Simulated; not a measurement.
**Ge_Al in AlN (P6_3mc), charge −1**

One charge state (−1) of a substitutional impurity in AlN (P6_3mc), run in a cell of 72 host atoms with 1 Al taken out and 1 Ge put in.

Main program and level: unnamed code; plane-wave PAW DFT, r2SCAN and HSE06; relaxation and single points of a defect supercell at fixed charge in a uniform background.

Most raw output is cut from this account.

## (1) Set-up

The cell holds 72 atoms: 35 Al, 36 N and 1 Ge. Cell: a = 9.320 Å, b = 9.320 Å, c = 9.956 Å, α = 90.0°, β = 90.0°, γ = 120.0°. It derives from AlN (space group P6_3mc). Nearest the centre at fractional (0.444, 0.556, 0.500): Ge34 at 0.00 Å, N11 at 1.89 Å, N43 at 1.89 Å, N35 at 1.89 Å, N40 at 1.90 Å, Al9 at 3.07 Å, Al13 at 3.07 Å, Al41 at 3.07 Å. The cell carries charge −1.

As a file:

The host's dielectric constants go in as inputs: (4.49, 4.49, 4.72) for the electrons alone, (8.15, 8.15, 9.65) with the ions, computed on the host (DFPT, PBEsol, on the r2SCAN cell), and a cell off the functional's own equilibrium shifts the ionic part.

The cell's shortest repeat is 9.3 Å.

## (2) Relaxation, r2SCAN

Each atom starts 0.05 Å or so off its site in a random direction: a symmetric start keeps its symmetry, and would miss off-centre moves and Jahn–Teller distortions. Forces are taken at one point at (¼, ¼, ¼). The cell holds 1 electron more than the neutral one, with a uniform background that keeps it neutral on the whole.

File qm1.relax/input.yaml:

```yaml
crystal:
  lattice:
    - [3.10652185, 3.0e-08, 0.0]
    - [-1.55326095, 2.69032682, 0.0]
    - [0.0, 0.0, 4.97823886]
  atoms:
    - { symbol: Al, position: [0.666667, 0.333333, 0.499203] }
    - { symbol: Al, position: [0.333333, 0.666667, 0.999203] }
    - { symbol: "N", position: [0.666667, 0.333333, 0.880797] }
    - { symbol: "N", position: [0.333333, 0.666667, 0.380797] }
  supercell: [3, 3, 2]
  defects: [{ substitution: { at: 33, symbol: Ge } }]
total_charge: -1
basis:
  ecutwfc: 500
  xc_grid: 2
hamiltonian:
  xc: r2scan
  pseudopotentials: { kind: paw, paw: { folder: soft_1 } }
kpoints:
  mp_grid: { grid: [1, 1, 1], shift: [0.25, 0.25, 0.25] }
scf:
  occupations: { method: fixed }
  max_iter: 60
output:
  forces: true
  charged_corrections:
    epsilon: [4.49, 4.49, 4.72]
    static_epsilon: [8.15, 8.15, 9.65]
    defect_position: [0.444444, 0.555556, 0.499602]
relax:
  f_tol: 0.02
  max_steps: 60
  random_displacement: { amplitude: 0.05, seed: 6133 }
checkpoint:
  write: "../qm1.relax.run"
  compress: false
  write_wavefunctions: true
  write_every: 100000
```

The run is started by

```
$ dft run input.yaml --threads 8 --pin off --max-ram 18841MiB --backend cpu --events-out ev --progress --plain --runs-dir out
```

Wall time 85 s (8 threads of Arm Neoverse V1, shared host); peak memory 1.7 GiB; 10 min of CPU time.

Step by step:

```tsv
step	energy less that of the first step (eV)	largest force component (eV/Å)
1	0.0000	2.7640
2	-1.9608	2.3856
3	-3.5809	1.9813
4	-3.9477	0.7097
5	-4.0847	0.7450
6	-4.4273	0.5536
7	-4.3483	2.1275
8	-4.4782	1.0066
9	-4.5209	0.0890
10	-4.5224	0.0497
11	-4.5222	0.0465
12	-4.5233	0.0079
```

Relaxation steps 7, 11 were tried and not accepted.

The atoms that moved most (Å, from the sites as typed, ahead of the random displacement, the mean shift of all atoms taken out):

```tsv
atom	dx	dy	dz	length
N40	0.003	-0.002	0.851	0.851
Al38	0.001	0.000	-0.245	0.245
N47	-0.003	0.130	0.107	0.168
N15	-0.114	-0.063	0.106	0.168
N39	0.110	-0.063	0.105	0.165
N11	-0.059	-0.033	-0.148	0.163
N43	-0.001	0.067	-0.148	0.163
N35	0.048	-0.027	-0.144	0.154
```

The largest force component ends at 0.0079 eV/Å, within the tolerance of 0.02 eV/Å. The energy fell by 4.52 eV, counted from the randomly displaced start.

Neighbours of Ge34 at the end:

```tsv
atom	distance (Å)
N35	2.011
N43	2.014
N11	2.014
N40	2.710
Al10	3.086
Al42	3.087
Al2	3.092
Al66	3.092
Al26	3.096
Al58	3.097
Al13	3.127
Al45	3.128
Al37	3.135
```

Among the bonds that opened: N40–Ge34 1.90 to 2.71 Å.

## (3) Geometry, HSE06

A change of functional changes the forces, most of all where a carrier localises, so the structure is relaxed again under HSE06.

File qm1.hrelax/input.yaml:

```yaml
crystal:
  checkpoint: "../qm1.relax.run"
  host: checkpoint
total_charge: -1
basis:
  ecutwfc: 420
  xc_grid: 2
hamiltonian:
  xc: hse06
  pseudopotentials: { kind: paw, paw: { folder: soft_1 } }
kpoints:
  mp_grid: { grid: [1, 1, 1], shift: [0.25, 0.25, 0.25] }
scf:
  occupations: { method: fixed }
  max_iter: 60
output:
  forces: true
  charged_corrections:
    epsilon: [4.49, 4.49, 4.72]
    static_epsilon: [8.15, 8.15, 9.65]
    defect_position: [0.444444, 0.555556, 0.499602]
relax:
  f_tol: 0.03
  max_steps: 40
  escape_saddle: false
checkpoint:
  write: "../qm1.hrelax.run"
  compress: false
  write_wavefunctions: true
  write_every: 100000
```

The job ended after 3.5 min (8 threads; peak memory 2 GiB; 27 min of CPU time).

Relaxation path:

```tsv
step	energy less that of the first step (eV)	largest force component (eV/Å)
1	0.0000	0.1028
2	-0.0011	0.0599
3	-0.0018	0.0242
```

The largest force component ends at 0.0242 eV/Å, within the tolerance of 0.03 eV/Å. The energy fell by 0.00 eV.

Neighbours of Ge34 at the end:

```tsv
atom	distance (Å)
N35	2.002
N11	2.005
N43	2.005
N40	2.718
Al10	3.084
Al42	3.086
Al2	3.089
Al66	3.092
Al26	3.094
Al58	3.096
Al13	3.127
Al45	3.129
Al37	3.136
```

## (4) Levels and charges at this geometry

This run also reports how far each state near the gap is spread.

File qm1.hyb/input.yaml:

```yaml
crystal:
  checkpoint: "../qm1.hrelax.run"
  host: checkpoint
total_charge: -1
basis:
  ecutwfc: 420
  xc_grid: 2
hamiltonian:
  xc: hse06
  pseudopotentials: { kind: paw, paw: { folder: soft_1 } }
kpoints:
  mp_grid: { grid: [1, 1, 1], shift: [0.25, 0.25, 0.25] }
scf:
  occupations: { method: fixed }
  max_iter: 60
output:
  forces: true
  charged_corrections:
    epsilon: [4.49, 4.49, 4.72]
    static_epsilon: [8.15, 8.15, 9.65]
    defect_position: [0.444444, 0.555556, 0.499602]
  eigenvalues: true
  eigenstates: { localisation: true }
  populations: true
checkpoint:
  read: "../qm1.hrelax.run"
  write: "../qm1.hyb.run"
  compress: false
  write_wavefunctions: false
  write_every: 100000
```

Elapsed: 58 s, on 8 threads; peak memory 2.1 GiB.

States next to the filling edge at the first k-point, on the run's own zero (eigenstates.tsv). The participation number counts the atoms that a state is spread over, of 72; bands count from 0.

```tsv
spin	band	energy (eV)	occupation	participation	largest share on	share
both	144	5.985	2.00	36.6	N39	0.08
both	145	6.134	2.00	15.8	N40	0.15
both	146	6.235	2.00	11.7	N36	0.24
both	147	6.272	2.00	10.9	N40	0.21
both	148	6.527	2.00	12.1	N40	0.22
both	149	9.321	2.00	5.9	Ge34	0.32
both	150	12.512	0.00	19.6	Ge34	0.18
both	151	12.679	0.00	19.1	Ge34	0.18
both	152	13.075	0.00	57.4	Ge34	0.04
both	153	13.174	0.00	64.8	Ge34	0.03
both	154	13.293	0.00	63.3	Al18	0.03
```

Under HSE06 at one point at (¼, ¼, ¼), the highest filled state is spread over 6 of 72 atoms, and the lowest empty one, 3.19 eV above it, is spread over 20 of 72 atoms.

Löwdin populations of the atoms near the centre, and their excess over far atoms of the same element, which can also hold differences between inequivalent host sites (the log counts sites from 0):

```tsv
atom	distance from the centre (Å)	electrons	excess
Ge34	0.05	13.402	-
N35	1.98	5.971	-0.086
N43	1.99	5.971	-0.087
N11	1.99	5.971	-0.086
N40	2.76	6.102	0.045
Al58	3.09	1.900	0.007
Al26	3.09	1.900	0.007
Al66	3.09	1.903	0.010
```

## (5) What came out

```yaml
charge: −1
total_moment: none, the run has no spin polarisation
energy_gained_in_the_first_finished_relaxation_of_this_state_as_set_up: 4.52 eV, from the randomly displaced start
largest_displacement_from_the_ideal_sites_hse06: 0.86 Å, counted against the far atoms
neighbours_of_ge34_hse06: N 2.00, N 2.00, N 2.01, N 2.72, Al 3.08, Al 3.09, Al 3.09, Al 3.09, Al 3.09, Al 3.10, Al 3.13, Al 3.13, Al 3.14 Å
move_of_ge34_off_its_site: 0.04 Å
highest_filled_state_at_the_first_k_point: spread over 6 of 72 atoms
lowest_empty_state_at_the_first_k_point: 3.19 eV above it, spread over 20 of 72 atoms
```

**Reading.** At charge −1 the cell relaxes by 4.52 eV from its start (a figure that depends in part on that start) in its first finished relaxation; after the last one (HSE06) atoms stand up to 0.86 Å from the ideal sites; at the first k-point the highest filled state is spread over 6 of 72 atoms and the lowest empty one lies 3.19 eV above it. The energy fell by 4.523 eV from the randomly displaced start; against the sites as typed, N40 ends farthest off, by 0.85 Å, once the mean shift is taken out. Under HSE06, first to last step the energy falls by 0.002 eV; the largest move, 0.010 Å, is that of N43. Limits: one k-point off the zone centre stands for the whole zone.

[Logs are printed without paths, hosts, clocks, repeated set-up lines and the standing remarks that a program may print on its own settings, such as how far it seeks lower states.]

[Hosts, paths, dates, database ids (printed as entryN), source tags and the programs' standing remarks are cut or masked in the printed files.]

[A defect's name tells the site on which it was built; relaxed atoms can leave that site.]

[For some hosts the program warned that the k-mesh of the response run may be too coarse for force constants and the static dielectric constant; such warnings are not shown here.]
